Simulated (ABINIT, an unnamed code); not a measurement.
## BaZnBO3F (P-6): G0W0 on several meshes in ABINIT

Aim: the GW shift of BaZnBO3F (P-6) against the k mesh.

Method: LDA and many-body steps on it, plane waves, in ABINIT 10.8.3.

Most raw output is cut from this account.

### Step 1. Set-up

The structure is hexagonal, space group P-6 (No. 174). The conventional cell has a = 5.066 Å, b = 5.066 Å, c = 4.280 Å, α = 90.00°, β = 90.00°, γ = 120.00°. Nearest to Ba lie 6 O at 2.80 Å and 3 F at 2.92 Å. Zn has 3 O at 1.94 Å and 2 F at 2.14 Å nearest. B has 3 O at 1.37 Å nearest. O has 1 B at 1.37 Å and 1 Zn at 1.94 Å and 2 Ba at 2.80 Å nearest. Nearest to F lie 2 Zn at 2.14 Å and 3 Ba at 2.92 Å. Farther neighbours and most contacts between anions are not listed.

The cell and positions come from the Crystallography Open Database and are kept as given unless a step says otherwise. Spin-orbit coupling is left out unless a step names it.

### Step 2. Empty states on the mesh, 3×3×2 mesh, 201 bands

This step: ABINIT 10.8.3; DFT, LDA, plane waves, norm-conserving pseudopotentials.

The sums over transitions need many empty states on a uniform mesh; this step solves for them.

Contents of run.abi:

```
acell 3*1.0 Angstrom
rprim 
  5.065789999979 0.000000000005 0.000000000000
  -2.532894999994 4.387102830216 0.000000000000
  0.000000000000 0.000000000000 4.279990000000
ntypat 5
znucl 56 30 5 8 9
natom 7
typat 1 2 3 4 4 4 5
xred 
  0.000000000000 0.000000000000 0.000000000000
  0.333333333333 0.666666666667 0.500000000000
  0.666666666667 0.333333333333 0.500000000000
  0.386200000000 0.313000000000 0.500000000000
  0.926800000000 0.613800000000 0.500000000000
  0.687000000000 0.073200000000 0.500000000000
  0.333333333333 0.666666666667 0.000000000000
pp_dirpath "pseudos"
pseudos "Ba.upf, Zn.upf, B.upf, O.upf, F.upf"
ecut 36
ngkpt 3 3 2
nshiftk 1
shiftk 0 0 0
kptopt 1
chksymbreak 0
iscf -2
irdden 1
istwfk *1
nband 201
nbdbuf 18
tolwfr 1e-09
nstep 60
prtvol 0
indata_prefix "in"
outdata_prefix "out"
tmpdata_prefix "tmp"
```

On the command line:

```bash
$ OMP_NUM_THREADS=1 mpirun -n 4 abinit run.abi > log
```

The job ended after 2.1 min (4 MPI ranks of Arm Neoverse V1, shared host; peak memory 0.46 GiB; 8.4 min of CPU time).

Numbers from this step:

| Item | Value |
| --- | --- |
| gap | 3.590 eV |
| k of the valence top | 0.3333, 0.3333, 0 |
| k of the conduction bottom | 0, 0, 0 |
| least direct gap | 4.188 eV |
| k points computed | 6 |
| lowest point of the top converged band, above the valence top | 72.0715 eV |

On this mesh the gap is 3.590 eV.

The density comes from a self-consistent run that is not shown.

### Step 3. Screening, 3×3×2 mesh, 92 bands, screening to 114.3 eV

The RPA dielectric matrix is built and inverted for each q.

This step: RPA screening on LDA, plane waves, norm-conserving pseudopotentials.

run.abi: that of step 2 with these lines changed.

```diff
@@ -25,10 +25,11 @@
 chksymbreak 0
-iscf -2
-irdden 1
 istwfk *1
-nband 201
-nbdbuf 18
-tolwfr 1e-09
-nstep 60
-prtvol 0
+occopt 1
+irdwfk 1
+optdriver 3
+nband 92
+ecuteps 4.2
+inclvkb 2
+awtr 1
+symchi 1
 indata_prefix "in"
```

Wall time 37 s (4 MPI ranks); peak memory 1 GiB; 2.4 min of CPU time.

Numbers from this step:

```
ε∞ with local fields, on this mesh, along the program's q direction : 2.905
the same without local fields                                       : 3.187
plasma frequency                                                    : 29.00 eV
plane waves in the screening matrix                                 : 277
```

Local fields lower ε∞ by 9 %. On a Γ-centred mesh this coarse the value itself is usually too large, while a short band sum pulls it down.

### Step 4. 3×3×2

The self-energy is evaluated for the states that the input lists, and the levels follow from it, in one-shot runs by the linearised quasiparticle equation.

This step: G0W0 on LDA, plane waves, norm-conserving pseudopotentials.

run.abi: that of step 3 with these lines changed.

```diff
@@ -28,8 +28,17 @@
 irdwfk 1
-optdriver 3
+optdriver 4
 nband 92
+gwcalctyp 0
+ecutsigx 36
+symsigma 1
+nkptgw 2
+kptgw 
+  0.3333333333 0.3333333333 0.0000000000
+  0.0000000000 0.0000000000 0.0000000000
+bdgw 
+  28 31
+  28 31
 ecuteps 4.2
-inclvkb 2
-awtr 1
-symchi 1
+irdscr 1
+ppmodel 1
 indata_prefix "in"
```

Elapsed: 11 s, on 4 MPI ranks; peak memory 0.82 GiB; 43 s of CPU time.

This step gave:

```
G0W0 gap on the points computed              : 5.768 eV
starting gap on the mesh                     : 3.590 eV
k of the valence top                         : 0.3333, 0.3333, 0
k of the conduction bottom                   : 0, 0, 0
Z at the valence top                         : 0.8
Z at the conduction bottom                   : 0.865
least direct G0W0 gap on the computed points : 6.504 eV
```

The gap on the mesh goes from 3.59 eV to 5.77 eV, a correction of +2.18 eV.

### Step 5. Empty states on the mesh, 3×3×4 mesh, 100 bands

This step: DFT, LDA, plane waves, norm-conserving pseudopotentials.

run.abi: that of step 4 with these lines changed.

```diff
@@ -20,3 +20,3 @@
 ecut 36
-ngkpt 3 3 2
+ngkpt 3 3 4
 nshiftk 1
@@ -25,20 +25,10 @@
 chksymbreak 0
+iscf -2
+irdden 1
 istwfk *1
-occopt 1
-irdwfk 1
-optdriver 4
-nband 92
-gwcalctyp 0
-ecutsigx 36
-symsigma 1
-nkptgw 2
-kptgw 
-  0.3333333333 0.3333333333 0.0000000000
-  0.0000000000 0.0000000000 0.0000000000
-bdgw 
-  28 31
-  28 31
-ecuteps 4.2
-irdscr 1
-ppmodel 1
+nband 100
+nbdbuf 8
+tolwfr 1e-09
+nstep 60
+prtvol 0
 indata_prefix "in"
```

Elapsed: 70 s, on 4 MPI ranks; peak memory 0.39 GiB; 4.7 min of CPU time.

Numbers from this step:

* gap: 3.590 eV
* k of the valence top: 0.3333, 0.3333, 0
* k of the conduction bottom: 0, 0, 0
* least direct gap: 4.188 eV
* k points computed: 9
* lowest point of the top converged band, above the valence top: 38.59 eV

On this mesh the gap is 3.590 eV.

### Step 6. Screening, 3×3×4 mesh, 92 bands, screening to 114.3 eV

This step: RPA screening on LDA, plane waves, norm-conserving pseudopotentials.

run.abi: that of step 5 with these lines changed.

```diff
@@ -25,10 +25,11 @@
 chksymbreak 0
-iscf -2
-irdden 1
 istwfk *1
-nband 100
-nbdbuf 8
-tolwfr 1e-09
-nstep 60
-prtvol 0
+occopt 1
+irdwfk 1
+optdriver 3
+nband 92
+ecuteps 4.2
+inclvkb 2
+awtr 1
+symchi 1
 indata_prefix "in"
```

The job ended after 75 s (4 MPI ranks; peak memory 1.2 GiB).

This step gave:

```
ε∞ with local fields, on this mesh, along the program's q direction : 2.922
the same without local fields                                       : 3.205
plasma frequency                                                    : 29.00 eV
plane waves in the screening matrix                                 : 277
```

### Step 7. 3×3×4

This step: G0W0 on LDA, plane waves, norm-conserving pseudopotentials.

run.abi: that of step 6 with these lines changed.

```diff
@@ -28,8 +28,17 @@
 irdwfk 1
-optdriver 3
+optdriver 4
 nband 92
+gwcalctyp 0
+ecutsigx 36
+symsigma 1
+nkptgw 2
+kptgw 
+  0.3333333333 0.3333333333 0.0000000000
+  0.0000000000 0.0000000000 0.0000000000
+bdgw 
+  28 31
+  28 31
 ecuteps 4.2
-inclvkb 2
-awtr 1
-symchi 1
+irdscr 1
+ppmodel 1
 indata_prefix "in"
```

It took 14 s on 4 MPI ranks; peak memory 1.1 GiB.

This step gave:

* G0W0 gap on the points computed: 5.807 eV
* starting gap on the mesh: 3.590 eV
* k of the valence top: 0.3333, 0.3333, 0
* k of the conduction bottom: 0, 0, 0
* Z at the valence top: 0.799
* Z at the conduction bottom: 0.865
* least direct G0W0 gap on the computed points: 6.545 eV

Against G0W0 in ABINIT (3×3×2 mesh, 92 bands, screening to 114.3 eV, Godby-Needs plasmon pole), the gap moves by +0.039 eV.

### Step 8. The runs together

Times are wall times on 4 MPI ranks of Arm Neoverse V1, shared host, good to a factor of about two. A run's time includes the screening step that it read.

```
  run   mesh  bands  screening cutoff (eV)  DFT gap (eV)  gap on the mesh (eV)  direct (eV)  ε∞ used  time
3×3×2  3×3×2     92                  114.3         3.590                 5.768        6.504     2.90  47 s
3×3×4  3×3×4     92                  114.3         3.590                 5.807        6.545     2.92  89 s
```

### Step 9. What came out

```yaml
3x3x2: 5.768 eV
3x3x4: 5.807 eV
known_limits: not at the basis limit; d shell near the gap, gap tends to lie low; no spin-orbit coupling; coarse k mesh
```

3×3×4: +0.039 eV against 3×3×2. Bands and cutoff are finite, so the gap is not at the basis limit. The miss can reach some tenths of an eV and take either sign; the mesh is an error of its own. In the G0W0 runs levels were corrected at 2 k points alone, so a gap called «on the mesh» is the least over those, and an edge elsewhere would be missed. The 3×3×2 mesh is coarse for this cell, which bears on the long-range parts of exchange and screening. A d shell, filled or nearly so, lies near the gap. One-shot GW converges very slowly in bands there, not always from below, and on a semilocal start the gap tends to come out low; starts rich in exact exchange can overshoot instead. The many-body steps are scalar-relativistic: spin-orbit coupling is not in them.

[Paths, hosts, dates, memory and timing lines, banners, echoed tables and standing remarks are left out of the program output.]

[Logs are printed without paths, hosts, clocks, repeated set-up lines and the standing remarks that a program may print on its own settings, such as how far it seeks lower states.]

[Runs of the session that timed out or met a known fault of the program may be left out.]

[Hosts, paths, dates, database ids (printed as entryN), source tags and the programs' standing remarks are cut or masked in the printed files.]

[G0W0 gaps are taken among the corrected bands and points alone; a level outside them can change the order at an edge.]

[Where the unnamed code stands beside ABINIT at settings called matched, ABINIT's density can come from a denser mesh and the files from another edition; pairs whose starting gaps differed by over 0.03 eV were left out, so agreement reads better than it is.]
